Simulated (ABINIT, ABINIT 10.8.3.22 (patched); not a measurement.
**TaAgO3 (Pm-3m): RPA correlation energy against the basis**

How does the RPA correlation energy of TaAgO3 (Pm-3m) approach its basis limit?

Calculated with ABINIT 10.8.3.22 (patched build); PBEsol and many-body steps on it, plane waves.

## (1) Starting point

It takes space group Pm-3m (No. 221, cubic). The conventional cell has a = 3.999 Å, b = 3.999 Å, c = 3.999 Å, α = 90.00°, β = 90.00°, γ = 90.00°. Nearest to Ta lie 6 O at 2.00 Å. Nearest to Ag lie 12 O at 2.83 Å. O has 2 Ta at 2.00 Å nearest. Farther neighbours and most contacts between anions are not listed.

Structure file:

```cif
data_structure
_symmetry_space_group_name_H-M 'P 1'
_symmetry_Int_Tables_number 1
_cell_length_a 3.9994
_cell_length_b 3.9994
_cell_length_c 3.9994
_cell_angle_alpha 90.000
_cell_angle_beta 90.000
_cell_angle_gamma 90.000
_cell_volume 63.97
loop_
_atom_site_label
_atom_site_type_symbol
_atom_site_fract_x
_atom_site_fract_y
_atom_site_fract_z
_atom_site_occupancy
Ta1 Ta 0.00000 0.00000 0.00000 1
Ag2 Ag 0.50000 0.50000 0.50000 1
O3 O 0.00000 0.00000 0.50000 1
O4 O 0.00000 0.50000 0.00000 1
O5 O 0.50000 0.00000 0.00000 1
```

The cell and positions are those that the Materials Project relaxed with its own functionals (PBE, PBE+U or r2SCAN), kept fixed. Spin-orbit coupling is left out unless a step names it.

## (2) Empty states on the mesh, 2×2×2 mesh, 235 bands

This step: ABINIT 10.8.3.22 (patched build); DFT, PBEsol, plane waves, norm-conserving pseudopotentials.

The sums over transitions need many empty states on a uniform mesh; this step solves for them.

File run.abi:

```
acell 3*1.0 Angstrom
rprim 
  3.999370000000 0.000000000000 0.000000000000
  0.000000000000 3.999370000000 0.000000000000
  0.000000000000 0.000000000000 3.999370000000
ntypat 3
znucl 73 47 8
natom 5
typat 1 2 3 3 3
xred 
  0.000000000000 0.000000000000 0.000000000000
  0.500000000000 0.500000000000 0.500000000000
  0.000000000000 0.000000000000 0.500000000000
  0.000000000000 0.500000000000 0.000000000000
  0.500000000000 0.000000000000 0.000000000000
pp_dirpath "pseudos"
pseudos "Ta.upf, Ag.upf, O.upf"
ecut 37
ngkpt 2 2 2
nshiftk 1
shiftk 0 0 0
kptopt 1
chksymbreak 0
iscf -2
irdden 1
istwfk *1
nband 235
nbdbuf 20
tolwfr 1e-09
nstep 60
prtvol 0
indata_prefix "in"
outdata_prefix "out"
tmpdata_prefix "tmp"
```

Command:

```bash
abinit run.abi > log
```

Numbers of over 12 decimals in the logs are rounded to 6 here.

Output:

```text
.Version 10.8.3.22 of ABINIT. v10.8.2 released Aug 2026.

 Symmetries : space group Pm -3 m (#221); Bravais cP (primitive cubic)
[... echo of the input left out ...]
== DATASET  1 ==================================================================
-   mpi_nproc: 1, omp_nthreads: -1 (-1 if OMP is not activated)

--- !DatasetInfo
iteration_state: {dtset: 1, }
dimensions: {natom: 5, nkpt: 4, mband: 235, nsppol: 1, nspinor: 1, nspden: 1, mpw: 4697, }
cutoff_energies: {ecut:  37.0, pawecutdg:  -1.0, }
electrons: {nelect:   5.00000000E+01, charge:   0.00000000E+00, occopt:   1.00000000E+00, tsmear:   1.00000000E-02, }

 Real(R)+Recip(G) space primitive vectors, cartesian coordinates (Bohr,Bohr^-1):
 R(1)=  7.5577140  0.0000000  0.0000000  G(1)=  0.1323151  0.0000000  0.0000000
 R(2)=  0.0000000  7.5577140  0.0000000  G(2)=  0.0000000  0.1323151  0.0000000
 R(3)=  0.0000000  0.0000000  7.5577140  G(3)=  0.0000000  0.0000000  0.1323151
 Unit cell volume ucvol=  4.3168937E+02 bohr^3
 Angles (23,13,12)=  9.00000000E+01  9.00000000E+01  9.00000000E+01 degrees

 getcut: wavevector=  0.0000  0.0000  0.0000  ngfft=  45  45  45
         ecut(hartree)=     37.000   => boxcut(ratio)=   2.12616

--- Pseudopotential description ------------------------------------------------
- Ta Generated using ONCVPSP code by D. R. Hamann
- 73.00000  13.00000  180301                  znucl, zion, pspdat
12 -116133 3 -1 1432                          pspcod,pspxc,lmax,lloc,mmax
     nproj     2     2     2     2
  pspatm : epsatm=   21.70780620
         --- l  ekb(1:nproj) -->
             0   11.480337    1.447149
             1    5.630373    0.817168
             2    1.844704    0.232364
[...]
pspatm: atomic psp has been read  and splines computed

- Ag Generated using ONCVPSP code by D. R. Hamann
- 47.00000  19.00000  180301                  znucl, zion, pspdat
12 -116133 2 -1 1538                          pspcod,pspxc,lmax,lloc,mmax
     nproj     2     2     2     0
  pspatm : epsatm=   27.64581140
         --- l  ekb(1:nproj) -->
[...]
pspatm: atomic psp has been read  and splines computed

- O Generated using ONCVPSP code by D. R. Hamann
-  8.00000   6.00000  180301                  znucl, zion, pspdat
12 -116133 2 -1 936                           pspcod,pspxc,lmax,lloc,mmax
     nproj     2     2     1     0
  pspatm : epsatm=    6.22910120
         --- l  ekb(1:nproj) -->
[...]
2   -1.335834
 pspatm: atomic psp has been read  and splines computed

--------------------------------------------------------------------------------

================================================================================
 prteigrs : about to open file out_EIG
 Non-SCF case, kpt    1 (  0.00000  0.00000  0.00000), residuals and eigenvalues=
  3.63E-10  2.22E-10  7.99E-11  3.36E-10  9.97E-10  8.74E-11  4.34E-10  6.31E-10
  1.01E-10  4.10E-11  8.89E-11  1.72E-10  2.57E-10  2.88E-10  4.79E-11  6.82E-10
  5.22E-11  5.91E-10  6.68E-10  2.46E-10  2.14E-10  5.36E-10  2.59E-10  4.60E-10
[...]
-3.0455E+00 -2.2732E+00 -1.7063E+00 -1.7063E+00 -1.7063E+00 -1.0413E+00
 -1.0413E+00 -1.0413E+00 -4.3258E-01 -4.0214E-01 -4.0214E-01  1.0850E-01
  1.0850E-01  1.0850E-01  1.6158E-01  1.6158E-01  1.6477E-01  1.6477E-01
[...]
4.4150E+00  4.4388E+00  4.4431E+00  4.4431E+00  4.4431E+00  4.4778E+00
  4.4778E+00  4.4778E+00  4.4909E+00  4.4909E+00  4.4909E+00  4.5577E+00
  4.5584E+00
 prteigrs : prtvol=0 or 1, do not print more k-points.

--- !ResultsGS
iteration_state: {dtset: 1, }
comment   : Summary of ground state results
lattice_vectors:
- [  7.5577140,   0.0000000,   0.0000000, ]
- [  0.0000000,   7.5577140,   0.0000000, ]
- [  0.0000000,   0.0000000,   7.5577140, ]
lattice_lengths: [   7.55771,    7.55771,    7.55771, ]
lattice_angles: [ 90.000,  90.000,  90.000, ] # degrees, (23, 13, 12)
lattice_volume:   4.3168937E+02
convergence: {deltae:  0.000E+00, res2:  0.000E+00, residm:  9.972E-10, diffor:  0.000E+00, }
etotal    :  -2.69555367E+02
entropy   :   0.00000000E+00
fermie    :   2.22611329E-01
cartesian_stress_tensor: null
pressure_GPa: null
xred      :
- [  0.0000E+00,   0.0000E+00,   0.0000E+00, Ta]
- [  5.0000E-01,   5.0000E-01,   5.0000E-01, Ag]
- [  0.0000E+00,   0.0000E+00,   5.0000E-01,  O]
- [  0.0000E+00,   5.0000E-01,   0.0000E+00,  O]
- [  5.0000E-01,   0.0000E+00,   0.0000E+00,  O]
cartesian_forces: null
force_length_stats: {min: null, max: null, mean: null, }

 Integrated electronic density in atomic spheres:
 ------------------------------------------------
 Atom  Sphere_radius  Integrated_density
[...]
================================================================================

 ----iterations are completed or convergence reached----

 Mean square residual over all n,k,spin=   37.564E-11; max=  99.723E-11
 reduced coordinates (array xred) for    5 atoms
[...]
0.500000000000      0.000000000000      0.000000000000

 cartesian coordinates (angstrom) at end:
    1      0.000000     0.000000     0.000000
    2      1.999685     1.999685     1.999685
    3      0.000000     0.000000     1.999685
    4      0.000000     1.999685     0.000000
    5      1.999685     0.000000     0.000000
 length scales=  1.889726125908  1.889726125908  1.889726125908 bohr
              =  1.000000000000  1.000000000000  1.000000000000 angstroms
 prteigrs : about to open file out_EIG
 Eigenvalues (hartree) for nkpt=   4  k points:
 kpt#   1, nband=235, wtk=  0.12500, kpt=  0.0000  0.0000  0.0000 (reduced coord)
[...]
4.33794    4.36314    4.39800    4.39800    4.39800    4.41502    4.41502    4.43875
   4.44311    4.44311    4.44311    4.47775    4.47775    4.47776    4.49086    4.49086
   4.49086    4.55767    4.55836
 prteigrs : prtvol=0 or 1, do not print more k-points.

== END DATASET(S) ==============================================================
================================================================================

 -outvars: echo values of variables after computation  --------
            nband         235
             nkpt           4
          spgroup         221
 [... the other variables as echoed above ...]

 Calculation completed.
```

It took 3.1 min on 1 MPI rank of Arm Neoverse V2, shared host; peak memory 0.14 GiB.

Numbers from this step:

- gap: 1.588 eV
- k of the valence top: 0.5, 0.5, 0
- k of the conduction bottom: 0, 0, 0
- least direct gap: 2.171 eV
- k points computed: 4
- lowest point of the top converged band, above the valence top: 109.1277 eV

On this mesh the gap is 1.588 eV.

The density comes from a self-consistent run that is not shown.

## (3) RPA energy: 2×2×2 mesh, 56 bands, screening to 43.5 eV

The RPA dielectric matrix is built and inverted for each q.

This step: RPA screening on PBEsol, plane waves, norm-conserving pseudopotentials.

Edit run.abi of step 2 so:

```diff
@@ -23,10 +23,15 @@
 chksymbreak 0
-iscf -2
-irdden 1
 istwfk *1
-nband 235
-nbdbuf 20
-tolwfr 1e-09
-nstep 60
-prtvol 0
+occopt 1
+irdwfk 1
+optdriver 3
+nband 56
+ecuteps 1.6
+inclvkb 2
+awtr 1
+symchi 1
+gwcalctyp 1
+nfreqre 0
+nfreqim 8
+gwrpacorr 1
 indata_prefix "in"
```

Command:

```bash
abinit run.abi > log
```

Output:

```text
.Version 10.8.3.22 of ABINIT. v10.8.2 released Aug 2026.

 Symmetries : space group Pm -3 m (#221); Bravais cP (primitive cubic)
[... echo of the input left out ...]
== DATASET  1 ==================================================================
-   mpi_nproc: 1, omp_nthreads: -1 (-1 if OMP is not activated)

--- !DatasetInfo
iteration_state: {dtset: 1, }
dimensions: {natom: 5, nkpt: 4, mband: 56, nsppol: 1, nspinor: 1, nspden: 1, mpw: 4697, }
cutoff_energies: {ecut:  37.0, pawecutdg:  -1.0, }
electrons: {nelect:   5.00000000E+01, charge:   0.00000000E+00, occopt:   1.00000000E+00, tsmear:   1.00000000E-02, }

 SCREENING: Calculation of the susceptibility and dielectric matrices

 Based on a program developped by R.W. Godby, V. Olevano, G. Onida, and L. Reining.
 Incorporated in ABINIT by V. Olevano, G.-M. Rignanese, and M. Torrent.
.Using double precision arithmetic ; gwpc =  8

[... cell and pseudopotentials left out ...]
--------------------------------------------------------------------------------

 ==== K-mesh for the wavefunctions ====
 Number of points in the irreducible wedge :     4
[... list of points left out ...]
 Together with 48 symmetry operations and time-reversal symmetry
 yields     8 points in the full Brillouin Zone.

 ==== Q-mesh for the screening function ====
 Number of points in the irreducible wedge :     4
[... list of points left out ...]
 Together with 48 symmetry operations and time-reversal symmetry
 yields     8 points in the full Brillouin Zone.

 setmesh: FFT mesh size selected  =    25x   25x   25
          total number of points  =        15625

 vcoul_init : cutoff-mode = AUXILIARY_FUNCTION
 q-points for optical limit:   1
     1)      0.000010    0.000020    0.000030

- screening: taking advantage of time-reversal symmetry
- Maximum band index for partially occupied states nbvw = 25
- Remaining bands to be divided among processors   nbcw = 31
- Number of bands treated by each node ~31

 Number of electrons calculated from density =   50.0000; Expected =   50.0000
 average of density, n =  0.115824
 r_s =    1.2726
 omega_plasma =   32.8288 [eV]

 calculating chi0 at frequencies [eV] :
  1    0.000000E+00    0.000000E+00
  2    0.000000E+00    1.343289E+03
  3    0.000000E+00    2.404413E+02
[...]
8    0.000000E+00    3.079585E+00
  9    0.000000E+00    5.512287E-01

--------------------------------------------------------------------------------
  q-point number  1        q = ( 0.000000, 0.000000, 0.000000) [r.l.u.]
--------------------------------------------------------------------------------
[... chi0 elements left out ...]
  [... further frequencies ...]

 For q-point:  0.000010 0.000020 0.000030
  dielectric constant =  11.8172
  dielectric constant without local fields =  12.1325

  Average fulfillment of the sum rule on Im[epsilon] for q-point    1 :     32.39  [%]
[... wings left out ...]
  q-point number  2        q = ( 0.500000, 0.000000, 0.000000) [r.l.u.]
--------------------------------------------------------------------------------
[... chi0 elements left out ...]
  [... further frequencies ...]

  Average fulfillment of the sum rule on Im[epsilon] for q-point    2 :     42.46  [%]

 [... 2 further q-points ...]
```

Run time: 15 s. Hardware: 1 MPI rank; peak memory 0.24 GiB.

Numbers from this step:

- ε∞ with local fields, on this mesh, along the program's q direction: 11.82
- the same without local fields: 12.13
- plasma frequency: 32.83 eV
- plane waves in the screening matrix: 33
- RPA correlation energy: -13.70 eV

Local fields lower ε∞ by 3 %. On a Γ-centred mesh this coarse the value itself is usually too large, while a short band sum pulls it down.

## (4) RPA energy: 2×2×2 mesh, 92 bands, screening to 70.7 eV

Edit run.abi of step 3 so:

```diff
@@ -27,4 +27,4 @@
 optdriver 3
-nband 56
-ecuteps 1.6
+nband 92
+ecuteps 2.6
 inclvkb 2
```

Command:

```bash
abinit run.abi > log
```

Output:

```text
.Version 10.8.3.22 of ABINIT. v10.8.2 released Aug 2026.

 Symmetries : space group Pm -3 m (#221); Bravais cP (primitive cubic)
[... echo of the input left out ...]
== DATASET  1 ==================================================================
-   mpi_nproc: 1, omp_nthreads: -1 (-1 if OMP is not activated)

--- !DatasetInfo
iteration_state: {dtset: 1, }
dimensions: {natom: 5, nkpt: 4, mband: 92, nsppol: 1, nspinor: 1, nspden: 1, mpw: 4697, }
cutoff_energies: {ecut:  37.0, pawecutdg:  -1.0, }
electrons: {nelect:   5.00000000E+01, charge:   0.00000000E+00, occopt:   1.00000000E+00, tsmear:   1.00000000E-02, }

 SCREENING: Calculation of the susceptibility and dielectric matrices

 Based on a program developped by R.W. Godby, V. Olevano, G. Onida, and L. Reining.
 Incorporated in ABINIT by V. Olevano, G.-M. Rignanese, and M. Torrent.
.Using double precision arithmetic ; gwpc =  8

[... cell and pseudopotentials left out ...]
--------------------------------------------------------------------------------

 ==== K-mesh for the wavefunctions ====
 Number of points in the irreducible wedge :     4
[...]
- Number of bands treated by each node ~67

 Number of electrons calculated from density =   50.0000; Expected =   50.0000
 average of density, n =  0.115824
 r_s =    1.2726
 omega_plasma =   32.8288 [eV]

 calculating chi0 at frequencies [eV] :
  1    0.000000E+00    0.000000E+00
  2    0.000000E+00    1.343289E+03
  3    0.000000E+00    2.404413E+02
[...]
8    0.000000E+00    3.079585E+00
  9    0.000000E+00    5.512287E-01

--------------------------------------------------------------------------------
  q-point number  1        q = ( 0.000000, 0.000000, 0.000000) [r.l.u.]
--------------------------------------------------------------------------------
[... chi0 elements left out ...]
  [... further frequencies ...]

 For q-point:  0.000010 0.000020 0.000030
  dielectric constant =  11.8462
  dielectric constant without local fields =  12.2404

  Average fulfillment of the sum rule on Im[epsilon] for q-point    1 :     52.65  [%]
[... wings left out ...]
  q-point number  2        q = ( 0.500000, 0.000000, 0.000000) [r.l.u.]
--------------------------------------------------------------------------------
[... chi0 elements left out ...]
  [... further frequencies ...]

  Average fulfillment of the sum rule on Im[epsilon] for q-point    2 :     61.61  [%]

 [... 2 further q-points ...]
```

Elapsed: 31 s, on 1 MPI rank; peak memory 0.27 GiB.

This step gave:

```yaml
eps_infinity_with_local_fields_on_this_mesh_along_the_program_s_q_direction: 11.85
the_same_without_local_fields: 12.24
plasma_frequency: 32.83 eV
plane_waves_in_the_screening_matrix: 81
rpa_correlation_energy: -27.10 eV
```

[end of part 1 of 2]

[Paths, hosts, dates, memory and timing lines, banners, echoed tables and standing remarks are left out of the program output.]

[Logs are printed without paths, hosts, clocks, repeated set-up lines and the standing remarks that a program may print on its own settings, such as how far it seeks lower states.]

[Runs of the session that timed out or met a known fault of the program may be left out.]

[Hosts, paths, dates, database ids (printed as entryN), source tags and the programs' standing remarks are cut or masked in the printed files.]

[G0W0 gaps are taken among the corrected bands and points alone; a level outside them can change the order at an edge.]

[Where the unnamed code stands beside ABINIT at settings called matched, ABINIT's density can come from a denser mesh and the files from another edition; pairs whose starting gaps differed by over 0.03 eV were left out, so agreement reads better than it is.]
